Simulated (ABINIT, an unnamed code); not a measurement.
**Mo (Im-3m): electron-phonon coupling**

Wanted: the coupling constant λ of Mo (Im-3m) at ambient pressure.

Program: ABINIT 10.8.3. Level of theory: DFT PBE, scalar-relativistic, plane waves, PseudoDojo norm-conserving pseudopotentials. Results are calculated unless marked as measured.

Report form: the programs' logs are mostly left out.

### Step 1. The structure

Symmetry: Im-3m, No. 229, cubic system. Conventional cell: a = 3.147 Å, b = 3.147 Å, c = 3.147 Å, α = 90.00°, β = 90.00°, γ = 90.00°. Mo has 8 Mo at 2.73 Å nearest.

### Step 2. A first look

A first run with smearing and empty bands tells whether the crystal has a gap, which decides between fixed occupations and smearing later on.

The input, probe.abi:

```
# ground state
tolvrs 1.0d-08
prtden 1
prtwf 1

# basis, mesh and filling
ecut 36.0
ngkpt 8 8 8
nshiftk 1
shiftk 0.0 0.0 0.0
istwfk *1
occopt 7
tsmear 0.005
nband 13
nstep 100
diemac 9.0
prtebands 0
prtgsr 0

# cell and atoms
acell 5.149947249 5.149947249 5.149947249
rprim 
    -0.5773502692 0.5773502692 0.5773502692
    0.5773502692 -0.5773502692 0.5773502692
    0.5773502692 0.5773502692 -0.5773502692
ntypat 1
znucl 42
natom 1
typat 1
xred 
    0.0 0.0 0.0
pp_dirpath "./pseudo"
pseudos "Mo.upf"
```

Launch:

```
OMP_NUM_THREADS=1 mpirun -n 16 abinit probe.abi > probe.log
```

Wall time 2.7 s (16 MPI ranks of Arm Neoverse V1, shared host).

Read from the output:

```
volume per atom   : 15.58 Å³
pressure          : 3.776 GPa
gap on the k-mesh : 0 eV
```

No gap opens on this mesh, so smearing is kept; the printed pressure holds the stress of the finite basis too.

### Step 3. Relaxing the cell and atoms

The harmonic expansion needs vanishing forces, and a free crystal bears no stress, so cell and atoms are brought to rest. Stress is more sensitive to the basis than forces are: the last 3 Ha under the cutoff are smoothed with ecutsm, and the cutoff is raised above that of the later runs.

The input, relax.abi:

```
# relaxation
ionmov 2
optcell 2
dilatmx 1.08
ntime 40
tolmxf 1.0d-05
tolvrs 1.0d-14
prtwf 0
prtden 0
chksymtnons 0

# basis, mesh and filling
ecut 44.0
ecutsm 3.0
ngkpt 16 16 16
nshiftk 1
shiftk 0.0 0.0 0.0
istwfk *1
occopt 7
tsmear 0.01
nband 13
nstep 100
diemac 1000000.0
prtebands 0
prtgsr 0

# cell and atoms
acell 5.149947249 5.149947249 5.149947249
rprim 
    -0.5773502692 0.5773502692 0.5773502692
    0.5773502692 -0.5773502692 0.5773502692
    0.5773502692 0.5773502692 -0.5773502692
ntypat 1
znucl 42
natom 1
typat 1
xred 
    0.0 0.0 0.0
pp_dirpath "./pseudo"
pseudos "Mo.upf"
```

Launch:

```
OMP_NUM_THREADS=1 mpirun -n 16 abinit relax.abi > relax.log
```

Elapsed: 30 s, on 16 MPI ranks.

The steps of the relaxation:

```tsv
step	energy less that of the first step (eV)	largest force (eV/Å)	volume (Å³)
1	0.0000	0.0000	15.58
2	-0.0025	0.0000	15.76
3	-0.0025	0.0000	15.80
4	-0.0025	0.0000	15.80
```

```tsv
conventional cell, symmetrised	before	after	change
a (Å)	3.147	3.162	+0.5 %
b (Å)	3.147	3.162	+0.5 %
c (Å)	3.147	3.162	+0.5 %
volume (Å³/atom)	15.58	15.80	+1.4 %
```

The relaxed structure:

```cif
data_structure
_symmetry_space_group_name_H-M 'P 1'
_symmetry_Int_Tables_number 1
_cell_length_a 2.7380
_cell_length_b 2.7380
_cell_length_c 2.7380
_cell_angle_alpha 109.471
_cell_angle_beta 109.471
_cell_angle_gamma 109.471
_cell_volume 15.80
loop_
_atom_site_label
_atom_site_type_symbol
_atom_site_fract_x
_atom_site_fract_y
_atom_site_fract_z
_atom_site_occupancy
Mo1 Mo 0.00000 0.00000 0.00000 1
```

Numbers from this step:

```
volume per atom : 15.80 Å³
pressure        : 3.98e-5 GPa
```

The volume changes by +1.4 % in this run and stands +1.4 % from the first cell.

### Step 4. Self-consistent run for the response

First-order wavefunctions inherit every error of the ground state, hence the very tight tolvrs. Smearing stays on, as the first look found no gap above 0.3 eV.

The input, gs.abi:

```
# ground state
tolvrs 1.0d-16
prtden 1
prtwf 1

# basis, mesh and filling
ecut 36.0
ngkpt 16 16 16
nshiftk 1
shiftk 0.0 0.0 0.0
istwfk *1
occopt 7
tsmear 0.01
nband 13
nstep 100
diemac 1000000.0
prtebands 0
prtgsr 0

# cell and atoms
acell 5.174157669 5.174157669 5.174157669
rprim 
    -0.5773502692 0.5773502692 0.5773502692
    0.5773502692 -0.5773502692 0.5773502692
    0.5773502692 0.5773502692 -0.5773502692
ntypat 1
znucl 42
natom 1
typat 1
xred 
    0.0 0.0 0.0
pp_dirpath "./pseudo"
pseudos "Mo.upf"
```

Launch:

```
OMP_NUM_THREADS=1 mpirun -n 16 abinit gs.abi > gs.log
```

Elapsed: 7.1 s, on 16 MPI ranks; 1.9 min of CPU time.

Read from the output:

* pressure: -0.5667 GPa

The cell stands at -0.57 GPa: the relaxation ran with a smoothed and higher cutoff, and the difference is a stress of the finite basis.

### Step 5. Zone-centre response

At q = 0 one unit cell holds all displacements. The response is solved for single atoms along the cell's directions, and symmetry skips those that follow from others. The crystal is treated as a metal, which screens a static field, so no field response is asked.

The input, dfpt_gamma.abi:

```

# common to the responses
getwfk_filepath "gso_WFK"
kptopt 2
nqpt 1
qpt 0.0 0.0 0.0
asr 0
chneut 0

# displacements
rfphon 1
rfatpol 1 1
rfdir 1 1 1
tolvrs 1.0d-10
prtwf 0
prtpot 1

# basis, mesh and filling
ecut 36.0
ngkpt 16 16 16
nshiftk 1
shiftk 0.0 0.0 0.0
istwfk *1
occopt 7
tsmear 0.01
nband 13
nstep 100
diemac 1000000.0
prtebands 0
prtgsr 0

# cell and atoms
acell 5.174157669 5.174157669 5.174157669
rprim 
    -0.5773502692 0.5773502692 0.5773502692
    0.5773502692 -0.5773502692 0.5773502692
    0.5773502692 0.5773502692 -0.5773502692
ntypat 1
znucl 42
natom 1
typat 1
xred 
    0.0 0.0 0.0
pp_dirpath "./pseudo"
pseudos "Mo.upf"
```

Launch:

```
OMP_NUM_THREADS=1 mpirun -n 16 abinit dfpt_gamma.abi > dfpt_gamma.log
```

It took 14 s on 16 MPI ranks; 3.8 min of CPU time.

With one atom there are acoustic modes alone, which should vanish; they come out at 4.81 cm⁻¹ in size, the error that the sum rule removes later.

### Step 6. Phonons on a q mesh

Linear response treats each wavevector of the 4×4×4 mesh in the unit cell; the first-order potentials are kept for the electron-phonon matrix elements.

The input, dfpt_q.abi:

```
ndtset 7

# wavevectors
qpt1 0.25 0.0 0.0
qpt2 0.5 0.0 0.0
qpt3 0.25 0.25 0.0
qpt4 0.25 0.25 0.25
qpt5 -0.25 0.25 0.25
qpt6 0.5 0.5 0.25
qpt7 0.5 0.5 0.5

# displacements
getwfk_filepath "gso_WFK"
getwfq_filepath "gso_WFK"
kptopt 3
nqpt 1
rfphon 1
rfatpol 1 1
rfdir 1 1 1
tolvrs 1.0d-10
prtwf 0
prtpot 1

# basis, mesh and filling
ecut 36.0
ngkpt 16 16 16
nshiftk 1
shiftk 0.0 0.0 0.0
istwfk *1
occopt 7
tsmear 0.01
nband 13
nstep 100
diemac 1000000.0
prtebands 0
prtgsr 0

# cell and atoms
acell 5.174157669 5.174157669 5.174157669
rprim 
    -0.5773502692 0.5773502692 0.5773502692
    0.5773502692 -0.5773502692 0.5773502692
    0.5773502692 0.5773502692 -0.5773502692
ntypat 1
znucl 42
natom 1
typat 1
xred 
    0.0 0.0 0.0
pp_dirpath "./pseudo"
pseudos "Mo.upf"
```

Launch:

```
OMP_NUM_THREADS=1 mpirun -n 16 abinit dfpt_q.abi > dfpt_q.log
```

Wall time 20 min (16 MPI ranks); 5.2 h of CPU time.

This step gave:

```
lowest mode on the q mesh (acoustic ones at the zone centre apart) : 113.1 cm⁻¹
```

Frequencies (cm⁻¹) before the sum rule at the irreducible wavevectors but Γ, which is solved apart; negative means imaginary. Frequencies by wavevector:

```tsv
q (fractions)	star	mode 1	mode 2	mode 3
0.25 0 0	12	113.1	130.6	193.2
0.5 0 0	6	146.7	192.7	258.4
0.25 0.25 0	24	182.3	196.1	232.6
0.25 0.25 0.25	2	208.7	208.7	208.7
-0.25 0.25 0.25	6	146.3	146.3	235.9
0.5 0.5 0.25	12	170.9	212.9	230.5
0.5 0.5 0.5	1	178.6	178.6	178.6
```

### Step 7. Interpolated phonon bands

anaddb transforms the dynamical matrices to force constants and back along the path; points of the mesh come back as solved, but for the sum rule and, in polar crystals, the LO-TO term at Γ; the rest is interpolation.

The input, anaddb.abi:

```
ddb_filepath "all_DDB"
output_file "anaddb.abo"
outdata_prefix "anaddb"
ifcflag 1
ngqpt 4 4 4
nqshft 1
q1shft 0.0 0.0 0.0
asr 1
chneut 0
dipdip 0
dipquad 0
quadquad 0
enunit 0
eivec 0
nph1l 62
qph1l 
    0.0 0.0 0.0 1.0
    0.05 -0.05 0.05 1.0
    0.1 -0.1 0.1 1.0
    0.15 -0.15 0.15 1.0
    0.2 -0.2 0.2 1.0
    0.25 -0.25 0.25 1.0
    0.3 -0.3 0.3 1.0
    0.35 -0.35 0.35 1.0
    0.4 -0.4 0.4 1.0
    0.45 -0.45 0.45 1.0
    0.5 -0.5 0.5 1.0
    0.45 -0.45 0.5 1.0
    0.4 -0.4 0.5 1.0
    0.35 -0.35 0.5 1.0
    0.3 -0.3 0.5 1.0
    0.25 -0.25 0.5 1.0
    0.2 -0.2 0.5 1.0
    0.15 -0.15 0.5 1.0
    0.1 -0.1 0.5 1.0
    0.05 -0.05 0.5 1.0
    0.0 0.0 0.5 1.0
    0.0 0.0 0.45 1.0
    0.0 0.0 0.4 1.0
    0.0 0.0 0.35 1.0
    0.0 0.0 0.3 1.0
    0.0 0.0 0.25 1.0
    0.0 0.0 0.2 1.0
    0.0 0.0 0.15 1.0
    0.0 0.0 0.1 1.0
    0.0 0.0 0.05 1.0
    0.0 0.0 0.0 1.0
    0.025 0.025 0.025 1.0
    0.05 0.05 0.05 1.0
    0.075 0.075 0.075 1.0
    0.1 0.1 0.1 1.0
    0.125 0.125 0.125 1.0
    0.15 0.15 0.15 1.0
    0.175 0.175 0.175 1.0
    0.2 0.2 0.2 1.0
    0.225 0.225 0.225 1.0
    0.25 0.25 0.25 1.0
    0.275 0.175 0.275 1.0
    0.3 0.1 0.3 1.0
    0.325 0.025 0.325 1.0
    0.35 -0.05 0.35 1.0
    0.375 -0.125 0.375 1.0
    0.4 -0.2 0.4 1.0
    0.425 -0.275 0.425 1.0
    0.45 -0.35 0.45 1.0
    0.475 -0.425 0.475 1.0
    0.5 -0.5 0.5 1.0
    0.25 0.25 0.25 1.0
    0.225 0.225 0.275 1.0
    0.2 0.2 0.3 1.0
    0.175 0.175 0.325 1.0
    0.15 0.15 0.35 1.0
    0.125 0.125 0.375 1.0
    0.1 0.1 0.4 1.0
    0.075 0.075 0.425 1.0
    0.05 0.05 0.45 1.0
    0.025 0.025 0.475 1.0
    0.0 0.0 0.5 1.0
```

The input, mrgddb.in:

```
all_DDB
merged
8
dfpt_gammao_DDB
dfpt_qo_DS1_DDB
dfpt_qo_DS2_DDB
dfpt_qo_DS3_DDB
dfpt_qo_DS4_DDB
dfpt_qo_DS5_DDB
dfpt_qo_DS6_DDB
dfpt_qo_DS7_DDB
```

Launch:

```
mrgddb < mrgddb.in > mrgddb.log
OMP_NUM_THREADS=1 anaddb anaddb.abi > anaddb.log
```

Elapsed: 0.51 s, on 1 thread.

Read from the output:

| Property | Result |
| --- | --- |
| lowest frequency on the path | 0 cm⁻¹ |

Anaddb. Phonon branches along the path, in cm⁻¹:

```tsv
point	branch 1	branch 2	branch 3
Γ	0	0	0
halfway	146	146	236
H	179	179	179
halfway	171	213	231
N	147	193	258
halfway	113	131	193
Γ	0	0	0
halfway	160	160	198
P	209	209	209
halfway	202	220	220
H	179	179	179
jump to P	209	209	209
halfway	187	202	236
N	147	193	258
```

All branches are real along the path.

### Step 8. Sums over the zone

Sums over the zone need many more wavevectors than were solved, so the interpolation is sampled on a dense mesh.

The input, anaddb.abi:

```
ddb_filepath "all_DDB"
output_file "anaddb.abo"
outdata_prefix "anaddb"
ifcflag 1
ngqpt 4 4 4
nqshft 1
q1shft 0.0 0.0 0.0
asr 1
chneut 0
dipdip 0
dipquad 0
quadquad 0
prtdos 2
ng2qpt 20 20 20
dosdeltae 4.5563e-06
ntemper 11
temperinc 100.0
tempermin 0.0
```

Launch:

```
OMP_NUM_THREADS=1 anaddb anaddb.abi > anaddb.log
```

Elapsed: 0.67 s, on 1 thread.

This step gave:

```yaml
share_of_modes_beyond_3i_cm_minus1_on_the_dense_interpolated_mesh: 0
zero_point_energy_per_atom: 34.85 meV
heat_capacity_at_300_k: 23.27 J/(mol atoms K)
vibrational_entropy_at_300_k: 29.19 J/(mol atoms K)
```

The phonon density of states has structure finer than the step of the table below, so its rows give means over 10 cm⁻¹, whole bins alone (the curve runs from -30 to 288 cm⁻¹). Peaks (cm⁻¹: height): 200.0: 0.0364, 244.0: 0.0359.

Tetrahedra. The phonon density of states by wavenumber; means over each step:

```tsv
wavenumber (cm⁻¹)	phonon density of states (1/cm⁻¹/cell)
0	0
10	1.3e-5
20	5.0e-5
30	1.8e-4
40	3.6e-4
50	6.4e-4
60	9.5e-4
70	0.00135
80	0.00186
90	0.00249
100	0.00329
110	0.00435
120	0.00573
130	0.00773
140	0.0110
150	0.0174
160	0.0208
170	0.0246
180	0.0295
190	0.0309
200	0.0339
210	0.0228
220	0.0147
230	0.0214
240	0.0298
250	0.0129
260	0.00131
270	0
```

Harmonic thermodynamic functions per atom, summed over the density of states scaled to three modes an atom; melting is ignored. Thermodynamic functions:

```tsv
T (K)	F_vib (meV/atom)	S (J/mol-atom/K)	C_V (J/mol-atom/K)
0	34.85	0	0
50	34.7	1.272	4.122
100	32.56	7.45	14.12
200	17.97	20.09	21.39
300	-7.82	29.19	23.27
400	-41.75	35.99	23.98
500	-81.95	41.39	24.32
600	-127.2	45.84	24.51
700	-176.7	49.63	24.62
800	-229.9	52.92	24.7
900	-286.3	55.83	24.75
1000	-345.5	58.44	24.79
```

At 300 K the heat capacity has reached 93 % of the Dulong-Petit value.

### Step 9. Levels on a dense mesh

The coupling is a sum over pairs of states at the Fermi level and needs a much denser mesh than the density does.

The input, nscf.abi:

```
# bands on a dense mesh
iscf -2
getden_filepath "gso_DEN"
tolwfr 1.0d-16
nbdbuf 2
prtwf 1

# basis, mesh and filling
ecut 36.0
ngkpt 32 32 32
nshiftk 1
shiftk 0.0 0.0 0.0
istwfk *1
occopt 7
tsmear 0.01
nband 13
nstep 100
diemac 1000000.0
prtebands 0
prtgsr 0

# cell and atoms
acell 5.174157669 5.174157669 5.174157669
rprim 
    -0.5773502692 0.5773502692 0.5773502692
    0.5773502692 -0.5773502692 0.5773502692
    0.5773502692 0.5773502692 -0.5773502692
ntypat 1
znucl 42
natom 1
typat 1
xred 
    0.0 0.0 0.0
pp_dirpath "./pseudo"
pseudos "Mo.upf"
```

Launch:

```
OMP_NUM_THREADS=1 mpirun -n 16 abinit nscf.abi > nscf.log
```

Elapsed: 22 s, on 16 MPI ranks.

### Step 10. Electron-phonon sums

The double-delta sum over the Fermi surface is done by tetrahedra, which need no width.

The input, eph.abi:

```
# electron-phonon driver
optdriver 7
eph_task 1
getwfk_filepath "nscfo_WFK"
getddb_filepath "all_DDB"
getdvdb_filepath "all_DVDB"
ddb_ngqpt 4 4 4
eph_intmeth 2
eph_fsewin 0.15
symdynmat 0
dipdip 0
dipquad 0
quadquad 0
ph_ngqpt 12 12 12
ph_nqshift 1
ph_qshift 0.0 0.0 0.0
ph_intmeth 1
ph_smear 3.0 meV
ph_ndivsm 8
ph_nqpath 6
ph_qpath 
    0.0 0.0 0.0
    0.5 -0.5 0.5
    0.0 0.0 0.5
    0.0 0.0 0.0
    0.25 0.25 0.25
    0.5 -0.5 0.5
prtphdos 0

# basis, mesh and filling
ecut 36.0
ngkpt 32 32 32
nshiftk 1
shiftk 0.0 0.0 0.0
istwfk *1
occopt 7
tsmear 0.01
nband 13
nstep 100
diemac 1000000.0
prtebands 0
prtgsr 0

# cell and atoms
acell 5.174157669 5.174157669 5.174157669
rprim 
    -0.5773502692 0.5773502692 0.5773502692
    0.5773502692 -0.5773502692 0.5773502692
    0.5773502692 0.5773502692 -0.5773502692
ntypat 1
znucl 42
natom 1
typat 1
xred 
    0.0 0.0 0.0
pp_dirpath "./pseudo"
pseudos "Mo.upf"
```

Launch:

```
mrgdv merge all_DVDB dfpt_gammao_POT1 dfpt_qo_DS1_POT1 dfpt_qo_DS1_POT2 dfpt_qo_DS2_POT1 dfpt_qo_DS2_POT2 dfpt_qo_DS3_POT1 dfpt_qo_DS3_POT3 dfpt_qo_DS4_POT1 dfpt_qo_DS5_POT1 dfpt_qo_DS6_POT1 dfpt_qo_DS6_POT3 dfpt_qo_DS7_POT1
OMP_NUM_THREADS=1 mpirun -n 16 abinit eph.abi > eph.log
```

Run time: 64 s. Hardware: 16 MPI ranks; 17 min of CPU time.

Numbers from this step:

```
electron-phonon coupling constant                   : 0.4844
density of states at the Fermi level                : 0.5879 states/eV/cell
logarithmic mean frequency weighted by the coupling : 277.5 K
```

Couplings of single modes at the solved wavevectors; frequencies and widths converted from Hartree. Mode couplings:

```tsv
q (fractions)	mode	frequency (cm⁻¹)	lambda	linewidth (GHz)
0.25 0 0	1	113.2	0.0304	2.67
0.25 0 0	2	130.6	0.0586	6.87
0.25 0 0	3	193.3	0.1529	39.2
0.5 0 0	1	146.8	0.4037	59.73
0.5 0 0	2	192.7	0.0335	8.55
0.5 0 0	3	258.5	0.8249	378.3
0.25 0.25 0	1	182.3	0.1193	27.22
0.25 0.25 0	2	196.2	0.0721	19.05
0.25 0.25 0	3	232.7	0.0574	21.32
0.25 0.25 0.25	1	208.7	0.2838	84.86
0.25 0.25 0.25	2	208.7	0.2838	84.86
0.25 0.25 0.25	3	208.7	0.2786	83.31
-0.25 0.25 0.25	1	146.4	0.2227	32.77
-0.25 0.25 0.25	2	146.4	0.2227	32.77
-0.25 0.25 0.25	3	236	0.1745	66.7
0.5 0.5 0.25	1	171	0.3856	77.4
0.5 0.5 0.25	2	213	0.1768	55.04
0.5 0.5 0.25	3	230.6	0.1532	55.9
0.5 0.5 0.5	1	178.6	0.1819	39.85
0.5 0.5 0.5	2	178.6	0.1819	39.85
0.5 0.5 0.5	3	178.6	0.1961	42.95
```

ω_log is not in the output file: it is worked out here from the mode couplings with the weights of the stars. The run also writes an interpolated α²F; it is smeared by 3 meV, which distorts soft spectra, and is not used here.

λ sums to 0.48 on the q mesh, where the acoustic modes at Γ count as zero; the strongest single coupling, 0.82, is that of mode 3 at q = (0.5 0 0) (the Gaussian sums give totals of 0.60 and 0.59), a spike that the Gaussian sums don't show.

### Step 11. Coupling on the Fermi surface

The same sum with Gaussians of 0.14 eV shows how far λ hangs on the way of summing.

eph.abi: that of step 10 with these lines changed.

```diff
@@ -7,3 +7,4 @@
 ddb_ngqpt 4 4 4
-eph_intmeth 2
+eph_intmeth 1
+eph_fsmear 0.005
 eph_fsewin 0.15
```

Launch:

```
OMP_NUM_THREADS=1 mpirun -n 16 abinit eph.abi > eph.log
```

Wall time 3.3 min (16 MPI ranks); 52 min of CPU time.

Numbers from this step:

```
electron-phonon coupling constant                   : 0.5985
logarithmic mean frequency weighted by the coupling : 258.8 K
```

Couplings of single modes at the solved wavevectors; frequencies and widths converted from Hartree. Mode couplings:

```tsv
q (fractions)	mode	frequency (cm⁻¹)	lambda	linewidth (GHz)
0.25 0 0	1	113.2	0.0641	5.64
0.25 0 0	2	130.6	0.0944	11.06
0.25 0 0	3	193.3	0.118	30.25
0.5 0 0	1	146.8	0.8274	122.4
0.5 0 0	2	192.7	0.0641	16.35
0.5 0 0	3	258.5	0.1523	69.86
0.25 0.25 0	1	182.3	0.1544	35.24
0.25 0.25 0	2	196.2	0.0969	25.59
0.25 0.25 0	3	232.7	0.073	27.15
0.25 0.25 0.25	1	208.7	0.2276	68.07
0.25 0.25 0.25	2	208.7	0.2276	68.07
0.25 0.25 0.25	3	208.7	0.2276	68.07
-0.25 0.25 0.25	1	146.4	0.2223	32.72
-0.25 0.25 0.25	2	146.4	0.2223	32.72
-0.25 0.25 0.25	3	236	0.1879	71.84
0.5 0.5 0.25	1	171	0.6355	127.5
0.5 0.5 0.25	2	213	0.2193	68.27
0.5 0.5 0.25	3	230.6	0.1913	69.82
0.5 0.5 0.5	1	178.6	1.075	235.5
0.5 0.5 0.5	2	178.6	1.075	235.5
0.5 0.5 0.5	3	178.6	1.075	235.5
```

ω_log is not in the output file: it is worked out here from the mode couplings with the weights of the stars. The run also writes an interpolated α²F; it is smeared by 3 meV, which distorts soft spectra, and is not used here.

λ sums to 0.60 on the q mesh, where the acoustic modes at Γ count as zero, against 0.48 by tetrahedra; the strongest single coupling, 1.1, is that of mode 1 at q = (0.5 0.5 0.5).

### Step 12. Coupling on the Fermi surface

The same sum with Gaussians of 0.27 eV shows how far λ hangs on the way of summing.

eph.abi: that of step 11 with these lines changed.

```diff
@@ -8,3 +8,3 @@
 eph_intmeth 1
-eph_fsmear 0.005
+eph_fsmear 0.01
 eph_fsewin 0.15
```

It took 3.3 min on 16 MPI ranks; 53 min of CPU time.

Numbers from this step:

| Property | Result |
| --- | --- |
| electron-phonon coupling constant | 0.5927 |
| logarithmic mean frequency weighted by the coupling | 258.2 K |

(Part 1 of 2 ends here.)

[Host names and launcher messages were left out of these logs when they were recorded.]

[Logs are printed without paths, hosts, clocks, repeated set-up lines and the standing remarks that a program may print on its own settings, such as how far it seeks lower states.]

[Hosts, paths, dates, database ids (printed as entryN), source tags and the programs' standing remarks are cut or masked in the printed files.]
